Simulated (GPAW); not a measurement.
# Near-edge structure at the F K edge of KCrF3 (P4/mmm), part 2 of 3

How do site, polarisation and core hole shape the F K edge of KCrF3 (P4/mmm)?

GPAW 26.7.0; X-ray absorption from dipole matrix elements to empty bands, plane-wave PAW LDA.

So far. Step 2 (Ground state of the crystal): The mesh shows no gap, so the system is treated as a metal and the core electron is put at the Fermi level (neutral cell). Step 3 (Spectrum without a core hole, F atom 5): Main maxima below 24 eV (height): 0.3 eV (0.66), 3.2 eV (1.07), 7.0 eV (2.30), 9.4 eV (1.41) and 17.6 eV (1.12). A K edge sees empty p states; the first features are F p mixed into the empty d states of the Cr neighbours, and the broad ones above probably into the cations' higher empty bands.

**5. Spectrum with XCH, F atom 3**

The holes are 5.8 Å apart. In GPAW the data set carries the hole's charge, so charge=0 means a charged cell and charge=-1 a neutral one. The excited electron is kept in the cell, where it fills the lowest empty states and screens the hole. After the field has converged, empty bands are computed with the density fixed and the dipole matrix elements are summed.

The absorber has 2 Cr at 2.05 Å (linear, site symmetry mmm).

xas.py

```python
import numpy as np
from ase import Atoms
from ase.parallel import parprint, paropen
from gpaw import GPAW, PW, FermiDirac, Mixer, MixerDif, setup_paths
from gpaw.test import gen
setup_paths.insert(0, '.')
gen('F', name='fch1s', xcname='LDA', corehole=(1, 0, 1), write_xml=True)
from gpaw.mpi import world
world.barrier()

atoms = Atoms('Cr2K2F6',
    cell=[[-4.09361, 4.09361, 0],
     [-4.09361, -4.09361, 0],
     [4.09361, 0, 4.600637]],
    scaled_positions=[[0, 0, 0],
     [0.5, 0.5, 0],
     [0.25, 0.75, 0.5],
     [0.75, 0.25, 0.5],
     [0.75, 0.75, 0],
     [0.25, 0.25, 0],
     [0.25, 0.75, 0],
     [0.75, 0.25, 0],
     [0.25, 0.25, 0.5],
     [0.75, 0.75, 0.5]],
    magmoms=[3.0, 3.0, 0.0, 0.0, 0.0, 0.0, 0.0, 0.0, 0.0, 0.0],
    pbc=True)
atoms.calc = calc = GPAW(legacy_gpaw=True, mode=PW(500, force_complex_dtype=True), xc='LDA', setups={4: 'fch1s'},
    kpts={'size': (4, 4, 4), 'gamma': True}, occupations=FermiDirac(0.1),
    charge=-1, mixer=MixerDif(0.05, 8, 50), maxiter=150,
    convergence={'density': 0.0001, 'eigenstates': 1e-6}, txt='scf.txt')
energy = atoms.get_potential_energy() + calc.get_reference_energy()
ef = calc.get_fermi_level()
out = dict(energy=energy, fermi=ef, forces=atoms.get_forces().tolist(), magmoms=atoms.get_magnetic_moments().tolist())
parprint(f'all-electron energy {energy:.4f} eV, Fermi level {ef:.4f} eV')
ev = np.array([[calc.get_eigenvalues(k, s) for k in range(len(calc.get_ibz_k_points()))] for s in range(calc.get_number_of_spins())])
out['homo'], out['lumo'], out['counts'] = ev[ev < ef].max(), ev[ev > ef].min(), sorted(set((ev < ef).sum((0, 2)).tolist()))
out['filled'] = (ev[:, 0] < ef).sum(1).tolist()

from ase.units import Ha
from gpaw.xas import dipole_matrix_elements
nb = int(calc.get_number_of_electrons() / 2) + 105
top, nb = nb, nb + 8 + nb // 12
nscf = calc.fixed_density(kpts={'size': (5, 5, 5), 'gamma': True}, nbands=nb,
    convergence={'bands': top, 'eigenstates': 5e-3}, maxiter=60, txt='nscf.txt')
cell = atoms.cell.array
ops = [cell.T @ U.T @ np.linalg.inv(cell.T) for U in nscf.wfs.kd.symmetry.op_scc]
E = np.arange(-6, 34, 0.1)
fwhm = np.interp(E, [4, 25], [0.9, 3.5])
Y, X, zero, highest = 0, 0, 1e9, 1e9
for spin in range(nscf.get_number_of_spins()):
    wfs = nscf.wfs
    mine = wfs.bd.get_slice()  # this rank's bands
    A = dipole_matrix_elements(wfs.setups[4])
    eps = np.zeros((wfs.kd.nibzkpts, nb))
    d = np.zeros((3, A.shape[1], wfs.kd.nibzkpts, nb), complex)
    for kpt in wfs.kpt_u:
        if kpt.s == spin and 4 in kpt.P_ani:
            eps[kpt.k, mine] = kpt.eps_n * Ha
            d[:, :, kpt.k, mine] = (kpt.weight * wfs.nspins / 2) ** 0.5 * np.inner(A, kpt.P_ani[4])
    world.sum(eps)
    world.sum(d)
    T = np.einsum('amkn,bmkn->abkn', d, d.conj()).real
    T = sum(np.einsum('ai,ijkn,bj->abkn', R, T, R) for R in ops) / len(ops)
    empty = eps > ef
    zero, highest = min(zero, eps[empty].min()), min(highest, eps[:, top - 1].min())
    lines = [(eps, T, empty)] if spin == 0 else lines + [(eps, T, empty)]
for eps, T, empty in lines:
    f = np.einsum('aakn->akn', T).reshape(3, -1)
    x = eps.ravel() - zero
    w = np.interp(x, E, fwhm) / 2.35482
    g = np.exp(-0.5 * ((E[:, None] - x) / w) ** 2) / (w * (2 * np.pi) ** 0.5)
    Y = Y + (f * empty.ravel()) @ g.T
    X = X + (f * ~empty.ravel()) @ g.T
out.update(E=E.round(2).tolist(), xas=Y.tolist(), xes=X.tolist(), zero=zero, valid=highest - zero, nk=len(eps), nb=nb)
for i in range(0, len(E), 10):
    parprint(f'{E[i]:7.2f}', *(f'{v:10.3e}' for v in Y[:, i]))
import json
with paropen('out.json', 'w') as f:
    json.dump(out, f)
```

Launch:

```bash
$ OMP_NUM_THREADS=1 mpirun -n 4 gpaw python xas.py
```

Numbers of over 12 decimals in the logs are rounded to 6 here.

Log:

```text
Input parameters:
  charge: -1
  convergence: {density: 0.0001,
                eigenstates: 1e-06}
  kpts: {gamma: True,
         size: (4, 4, 4)}
  maxiter: 150
  mixer: {backend: pulay,
          beta: 0.05,
          method: difference,
          nmaxold: 8,
          weight: 50}
  mode: {ecut: 500.0,
         force_complex_dtype: True,
         name: pw}
  occupations: {fixmagmom: False,
                name: fermi-dirac,
                width: 0.1}
  setups: {4: fch1s}

Initialize ...

[... PAW data sets ...]

Reference energy: -105225.138554  # eV

Spin-polarized calculation.
Initial magnetic moment: 6.000000

[... convergence settings ...]
Symmetries present (total): 4
  [... symmetry matrices ...]

64 k-points: 4 x 4 x 4 Monkhorst-Pack grid + [1/8,1/8,1/8]
18 k-points in the irreducible part of the Brillouin zone
       k-points in crystal coordinates                weights
   0:     0.00000000    0.00000000    0.00000000          1/64
   1:     0.00000000    0.00000000    0.25000000          2/64
   2:     0.00000000    0.00000000    0.50000000          1/64
   3:     0.25000000   -0.25000000    0.00000000          2/64
   4:     0.25000000   -0.25000000    0.25000000          4/64
   5:     0.25000000   -0.25000000    0.50000000          2/64
   6:     0.25000000    0.00000000    0.00000000          8/64
   7:     0.25000000    0.00000000    0.50000000          8/64
   8:     0.25000000    0.25000000   -0.25000000          2/64
   9:     0.25000000    0.25000000    0.25000000          2/64
          ...
  17:     0.50000000    0.50000000    0.50000000          1/64

Wave functions: Plane wave expansion
  Cutoff energy: 500.000 eV
  Number of coefficients (min, max): 3895, 3942
  Pulay-stress correction: 0.000000 eV/Ang^3 (de/decut=0.000000)
  Using FFTW library
  Wavefunction extrapolation:
    Improved wavefunction reuse through dual PAW basis

Occupation numbers: Fermi-Dirac:
  width: 0.1000  # eV

Eigensolver
   Davidson(niter=2)

Densities:
  Coarse grid: 32*32*32 grid
  Fine grid: 64*64*64 grid
  Total Charge: 0.000000

Density mixing:
  Method: difference
  Backend: pulay
  Linear mixing parameter: 0.05
  old densities: 8
  Width of damping distribution: 1.1
  Damping of long wavelength oscillations: 50

[... Hamiltonian set-up ...]
Number of atoms: 10
Number of atomic orbitals: 52
Number of bands in calculation: 52
Number of valence electrons: 73
Bands to converge: occupied

... initialized

Initializing position-dependent things.

Density initialized from atomic densities
Creating initial wave functions:
  52 bands from LCAO basis set

                    K
             F          F
                 K
               F
        F    Cr    F    Cr
            F

Atomic positions and initial magnetic moments

Positions:
   0 Cr     0.000000    0.000000    0.000000    ( 0.0000,  0.0000,  3.0000)
   1 Cr    -4.093610    0.000000    0.000000    ( 0.0000,  0.0000,  3.0000)
   2 K     -2.046805   -2.046805    2.300318    ( 0.0000,  0.0000,  0.0000)
   3 K     -2.046805    2.046805    2.300318    ( 0.0000,  0.0000,  0.0000)
   4 F     -6.140415    0.000000    0.000000    ( 0.0000,  0.0000,  0.0000)
   5 F     -2.046805    0.000000    0.000000    ( 0.0000,  0.0000,  0.0000)
   6 F     -4.093610   -2.046805    0.000000    ( 0.0000,  0.0000,  0.0000)
   7 F     -4.093610    2.046805    0.000000    ( 0.0000,  0.0000,  0.0000)
   8 F      0.000000    0.000000    2.300318    ( 0.0000,  0.0000,  0.0000)
   9 F     -4.093610    0.000000    2.300318    ( 0.0000,  0.0000,  0.0000)

Unit cell:
           periodic     x           y           z      points  spacing
  1. axis:    yes   -4.093610    4.093610    0.000000    32     0.1531
  2. axis:    yes   -4.093610   -4.093610    0.000000    32     0.1531
  3. axis:    yes    4.093610    0.000000    4.600637    32     0.1438

  Lengths:   5.789239   5.789239   6.158206
[...]
5 F  ( 0.000000,  0.000000,  0.032889)
   6 F  ( 0.000000,  0.000000,  0.029491)
   7 F  ( 0.000000,  0.000000,  0.029491)
   8 F  ( 0.000000,  0.000000,  0.030321)
   9 F  ( 0.000000,  0.000000,  0.030321)

Energy contributions relative to reference atoms: (reference = -105225.138554)

Kinetic:        +72.142087
Potential:      -77.275750
External:        +0.000000
XC:             -78.839872
Entropy (-ST):   -0.086381
Local:           +0.207292
SIC:             +0.000000
--------------------------
Free energy:    -83.852624
Extrapolated:   -83.809434

Spin contamination: 1.551447 electrons
Showing only first 2 kpts
                      Up                     Down
 Kpt  Band  Eigenvalues  Occupancy  Eigenvalues  Occupancy
  0    34      3.85372    1.00000      6.83727    0.00001
  0    35      4.36209    1.00000      6.95691    0.00000
  0    36      4.48619    0.99999      7.58428    0.00000
  0    37      4.60078    0.99998      7.63223    0.00000

  1    34      4.02487    1.00000      7.04830    0.00000
  1    35      4.30452    1.00000      7.16491    0.00000
  1    36      4.65251    0.99997      7.40486    0.00000
  1    37      4.65302    0.99997      7.75464    0.00000

Fermi level: 5.68606

No gap
No difference between direct/indirect transitions

Forces in eV/Ang:
  0 Cr   -2.64420    0.00000    0.00000
  1 Cr    2.64420    0.00000    0.00000
  2 K    -0.00000    0.00000   -0.00000
  3 K    -0.00000    0.00000    0.00000
  4 F     0.00000    0.00000    0.00000
  5 F     0.00000    0.00000    0.00000
  6 F     0.00000    0.00000    0.00000
  7 F     0.00000   -0.00000    0.00000
  8 F    -0.00000    0.00000   -0.00000
  9 F    -0.00000    0.00000    0.00000
Scalar-relativistic atomic LDA calculation for F (Fluorine, Z=9)
Core hole in 1s state (1s occupation: 1.0)
300 radial gridpoints.
|------------------------------------------------|
|------------------------------------------------|
[... the atom generator's iteration count ...]

Energy contributions:
-------------------------
Kinetic:      +73.074518
XC:            -7.529720
Potential:   -138.883139
-------------------------
Total:        -73.338341

state      eigenvalue         ekin         rmax
-----------------------------------------------
1s^1.0 :   -27.508849    38.870947        0.112
2s^2.0 :    -1.877741     5.094802        0.712
2p^5.0 :    -1.212468     4.802793        0.605
-----------------------------------------------
(units: Bohr and Hartree)

Generating PAW setup
Kinetic energy of the core from tauc = 38.910803
Cutoffs:
rc(s)=1.200
rc(p)=1.200
rc(d)=1.200
rc(vbar)=1.080
rc(comp)=1.200
rc(nct)=1.200

Kinetic energy of the core states: 38.870947
Charge: 1.0
Core electrons: 1.0
Valence electrons: 7.0
Pseudo-core charge: 0.000102
Shape function alpha=6.944
Pseudo-electron charge 5.398325
state    eigenvalue         norm
--------------------------------
2s(2) :    -1.877741     1.039630
*s    :    -0.877741
2p(5) :    -1.212468     0.663793
*p    :    -0.212468
*d    :     0.000000
--------------------------------

Diagonalizing with gridspacing h=0.050

state   all-electron     PAW
-------------------------------
2s:      -1.877741    -1.879888
2p:      -1.212468    -1.215269
*d:                   -0.058611
*f:                   -0.013370
-------------------------------
<dir> UserWarning: Initial realspace grid (30,30,32) inconsistent with symmetries.
  warnings.warn(
<dir> UserWarning: Using symmetrized grid: (32,32,32).

  warnings.warn('Using symmetrized grid: ({},{},{}).\n'.format(*N_c))
<dir> UserWarning: Initial realspace grid (30,30,32) inconsistent with symmetries.
  warnings.warn(
<dir> UserWarning: Using symmetrized grid: (32,32,32).

  warnings.warn('Using symmetrized grid: ({},{},{}).\n'.format(*N_c))
<dir> UserWarning: Initial realspace grid (30,30,32) inconsistent with symmetries.
  warnings.warn(
<dir> UserWarning: Using symmetrized grid: (32,32,32).

  warnings.warn('Using symmetrized grid: ({},{},{}).\n'.format(*N_c))
<dir> UserWarning: Initial realspace grid (30,30,32) inconsistent with symmetries.
  warnings.warn(
<dir> UserWarning: Using symmetrized grid: (32,32,32).

  warnings.warn('Using symmetrized grid: ({},{},{}).\n'.format(*N_c))
all-electron energy -105308.9480 eV, Fermi level 5.6861 eV
  -6.00  1.298e-59  7.631e-61  4.273e-62
  -5.00  3.253e-43  1.819e-44  1.113e-45
  -4.00  9.084e-30  4.622e-31  3.221e-32
  -3.00  2.936e-19  1.260e-20  1.111e-21
  -2.00  1.168e-11  3.778e-13  5.338e-14
  -1.00  6.238e-07  1.488e-08  5.518e-09
  -0.00  5.893e-05  2.819e-06  3.319e-06
[...]
31.00  8.403e-05  7.749e-05  7.014e-05
  32.00  6.267e-05  6.803e-05  6.074e-05
  33.00  5.721e-05  6.691e-05  5.449e-05
[key lines of the parts left out:]
Converged after 29 iterations.
Dipole moment: (-0.973846, -0.000000, 0.000000) |e|*Ang
```

Run time: 2.3 min. Hardware: 4 MPI ranks of Intel Xeon Platinum 8488C (Sapphire Rapids), shared host; peak memory 0.59 GiB; 9.1 min of CPU time.

The F K spectrum, F atom 3, excited-electron core hole (neutral cell) (energy from the lowest empty level; intensity scaled to a mean of 1 over the first 20 eV; polarised curves are means over the symmetry-equivalent atoms):

```
E (eV)  isotropic  ε ⊥ c  ε ∥ c
  -2.0       0.00   0.00   0.00
  -1.5       0.00   0.00   0.00
  -1.0       0.00   0.01   0.00
  -0.5       0.07   0.10   0.00
   0.0       0.34   0.49   0.05
   0.5       0.64   0.79   0.32
   1.0       0.97   0.85   1.22
   1.5       1.31   1.02   1.90
   2.0       1.13   1.12   1.16
   2.5       1.28   1.55   0.76
   3.0       1.80   2.07   1.25
   3.5       2.12   2.22   1.91
   4.0       1.95   1.96   1.94
   4.5       1.45   1.35   1.65
   5.0       1.09   1.02   1.23
   5.5       1.04   1.10   0.93
   6.0       1.13   1.31   0.77
   6.5       1.27   1.55   0.71
   7.0       1.40   1.69   0.81
   7.5       1.32   1.56   0.84
   8.0       1.09   1.29   0.70
   8.5       0.88   1.07   0.50
   9.0       0.77   0.99   0.32
   9.5       0.71   0.95   0.21
  10.0       0.63   0.86   0.19
  10.5       0.54   0.70   0.21
  11.0       0.46   0.56   0.25
  11.5       0.43   0.49   0.33
  12.0       0.49   0.49   0.48
  12.5       0.62   0.55   0.76
  13.0       0.80   0.64   1.12
  13.5       0.98   0.75   1.44
  14.0       1.12   0.88   1.60
  14.5       1.20   1.03   1.55
  15.0       1.23   1.15   1.39
  15.5       1.20   1.20   1.21
  16.0       1.12   1.14   1.07
  16.5       0.99   1.00   0.96
  17.0       0.85   0.84   0.88
  17.5       0.74   0.70   0.82
  18.0       0.66   0.59   0.80
  18.5       0.63   0.52   0.83
  19.0       0.63   0.49   0.92
  19.5       0.67   0.49   1.03
  20.0       0.73   0.52   1.14
  20.5       0.80   0.59   1.23
  21.0       0.88   0.67   1.31
  21.5       0.97   0.78   1.36
  22.0       1.04   0.88   1.38
  22.5       1.10   0.96   1.38
  23.0       1.12   1.01   1.34
  23.5       1.11   1.03   1.27
  24.0       1.08   1.03   1.18
  24.5       1.04   1.02   1.07
  25.0       1.00   1.02   0.97
  25.5       0.99   1.04   0.89
  26.0       1.01   1.09   0.84
  26.5       1.06   1.18   0.82
  27.0       1.14   1.30   0.82
  27.5       1.25   1.44   0.85
  28.0       1.35   1.58   0.90
  28.5       1.45   1.69   0.96
  29.0       1.50   1.73   1.04
  29.5       1.50   1.70   1.11
  30.0       1.45   1.60   1.15
  30.5       1.35   1.45   1.15
```

Main maxima below 24 eV (height): 1.5 eV (1.31), 3.6 eV (2.14), 7.1 eV (1.40), 15.0 eV (1.23) and 23.1 eV (1.12). 

The total-energy difference is 680.00 eV.

**6. Spectrum with XCH, F atom 5**

The holes are 5.8 Å apart. The excited electron is kept in the cell, where it fills the lowest empty states and screens the hole. After the field has converged, empty bands are computed with the density fixed and the dipole matrix elements are summed.

xas.py, as its differences from that of step 5:

```diff
@@ -26,3 +26,3 @@
     pbc=True)
-atoms.calc = calc = GPAW(legacy_gpaw=True, mode=PW(500, force_complex_dtype=True), xc='LDA', setups={4: 'fch1s'},
+atoms.calc = calc = GPAW(legacy_gpaw=True, mode=PW(500, force_complex_dtype=True), xc='LDA', setups={8: 'fch1s'},
     kpts={'size': (4, 4, 4), 'gamma': True}, occupations=FermiDirac(0.1),
@@ -52,3 +52,3 @@
     mine = wfs.bd.get_slice()  # this rank's bands
-    A = dipole_matrix_elements(wfs.setups[4])
+    A = dipole_matrix_elements(wfs.setups[8])
     eps = np.zeros((wfs.kd.nibzkpts, nb))
@@ -56,5 +56,5 @@
     for kpt in wfs.kpt_u:
-        if kpt.s == spin and 4 in kpt.P_ani:
+        if kpt.s == spin and 8 in kpt.P_ani:
             eps[kpt.k, mine] = kpt.eps_n * Ha
-            d[:, :, kpt.k, mine] = (kpt.weight * wfs.nspins / 2) ** 0.5 * np.inner(A, kpt.P_ani[4])
+            d[:, :, kpt.k, mine] = (kpt.weight * wfs.nspins / 2) ** 0.5 * np.inner(A, kpt.P_ani[8])
     world.sum(eps)
```

Log:

```text
Input parameters:
  charge: -1
  convergence: {density: 0.0001,
                eigenstates: 1e-06}
  kpts: {gamma: True,
         size: (4, 4, 4)}
  maxiter: 150
  mixer: {backend: pulay,
          beta: 0.05,
          method: difference,
          nmaxold: 8,
          weight: 50}
  mode: {ecut: 500.0,
         force_complex_dtype: True,
         name: pw}
  occupations: {fixmagmom: False,
[...]
<dir> UserWarning: Using symmetrized grid: (32,32,32).

  warnings.warn('Using symmetrized grid: ({},{},{}).\n'.format(*N_c))
all-electron energy -105309.7954 eV, Fermi level 5.7472 eV
  -6.00  2.758e-63  2.758e-63  2.381e-59
  -5.00  9.427e-47  9.427e-47  5.733e-43
  -4.00  4.521e-33  4.521e-33  1.488e-29
  -3.00  3.633e-22  3.633e-22  4.178e-19
[...]
32.00  4.580e-05  4.580e-05  4.519e-05
  33.00  4.526e-05  4.526e-05  3.348e-05
[key lines of the parts left out:]
Converged after 23 iterations.
Dipole moment: (0.981009, 0.000000, -0.000000) |e|*Ang
Free energy:    -84.695160
Fermi level: 5.74722
```

Wall time 93 s (4 MPI ranks); peak memory 0.54 GiB; 6.2 min of CPU time.

The F K spectrum, F atom 5, excited-electron core hole (neutral cell) (energy from the lowest empty level; intensity scaled to a mean of 1 over the first 20 eV; polarised curves are means over the symmetry-equivalent atoms):

```
E (eV)  isotropic  ε ⊥ c  ε ∥ c
  -2.0       0.00   0.00   0.00
  -1.5       0.00   0.00   0.00
  -1.0       0.00   0.00   0.01
  -0.5       0.04   0.01   0.12
   0.0       0.17   0.06   0.39
   0.5       0.28   0.22   0.38
   1.0       0.60   0.70   0.40
   1.5       1.24   1.27   1.17
   2.0       1.60   1.21   2.38
   2.5       1.75   1.17   2.92
   3.0       1.88   1.73   2.19
   3.5       1.76   1.89   1.50
   4.0       1.56   1.71   1.26
   4.5       1.66   1.89   1.20
   5.0       1.72   1.99   1.17
   5.5       1.45   1.69   0.97
   6.0       1.06   1.03   1.14
   6.5       0.90   0.56   1.59
   7.0       1.05   0.59   1.96
   7.5       1.17   0.75   2.02
   8.0       1.15   0.82   1.81
   8.5       1.07   0.87   1.48
   9.0       0.99   0.89   1.19
   9.5       0.85   0.78   1.00
  10.0       0.66   0.56   0.86
  10.5       0.48   0.35   0.73
  11.0       0.36   0.24   0.60
  11.5       0.30   0.22   0.47
  12.0       0.29   0.25   0.35
  12.5       0.31   0.34   0.26
  13.0       0.41   0.51   0.20
  13.5       0.58   0.77   0.21
  14.0       0.82   1.11   0.25
  14.5       1.08   1.46   0.33
  15.0       1.30   1.75   0.39
  15.5       1.42   1.91   0.43
  16.0       1.41   1.90   0.43
  16.5       1.28   1.72   0.40
  17.0       1.10   1.46   0.38
  17.5       0.91   1.19   0.37
  18.0       0.78   0.97   0.40
  18.5       0.72   0.84   0.48
  19.0       0.71   0.77   0.60
  19.5       0.74   0.75   0.74
  20.0       0.81   0.77   0.87
  20.5       0.88   0.83   0.99
  21.0       0.97   0.90   1.10
  21.5       1.06   0.98   1.22
  22.0       1.14   1.05   1.34
  22.5       1.22   1.10   1.47
  23.0       1.29   1.14   1.58
  23.5       1.34   1.17   1.68
  24.0       1.37   1.17   1.76
  24.5       1.38   1.17   1.81
  25.0       1.39   1.15   1.85
  25.5       1.38   1.14   1.87
  26.0       1.37   1.12   1.87
  26.5       1.36   1.11   1.85
  27.0       1.34   1.11   1.82
  27.5       1.33   1.11   1.78
  28.0       1.32   1.11   1.75
  28.5       1.31   1.11   1.71
  29.0       1.29   1.11   1.65
  29.5       1.24   1.08   1.56
  30.0       1.17   1.04   1.43
  30.5       1.07   0.97   1.27
  31.0       0.96   0.89   1.08
```

Main maxima below 24 eV (height): 3.1 eV (1.89), 4.9 eV (1.73), 7.7 eV (1.18) and 15.7 eV (1.43). 

The total-energy difference is 679.15 eV.

(Part 2 of 3 ends here.)

[Banner, clock and machine lines of the logs are left out without a mark of their own.]

[Logs are printed without paths, hosts, clocks, repeated set-up lines and the standing remarks that a program may print on its own settings, such as how far it seeks lower states.]

[Hosts, paths, dates, database ids (printed as entryN), source tags and the programs' standing remarks are cut or masked in the printed files.]

[Lists of maxima count a maximum above −3 eV only where it reaches 4 % of the highest in the window and stands out from its surroundings by 2 % of it (1.5 % where it reaches 55 %); shoulders and weaker maxima are passed over, and of the rest the first, up to two pre-edge ones and the few strongest are named.]
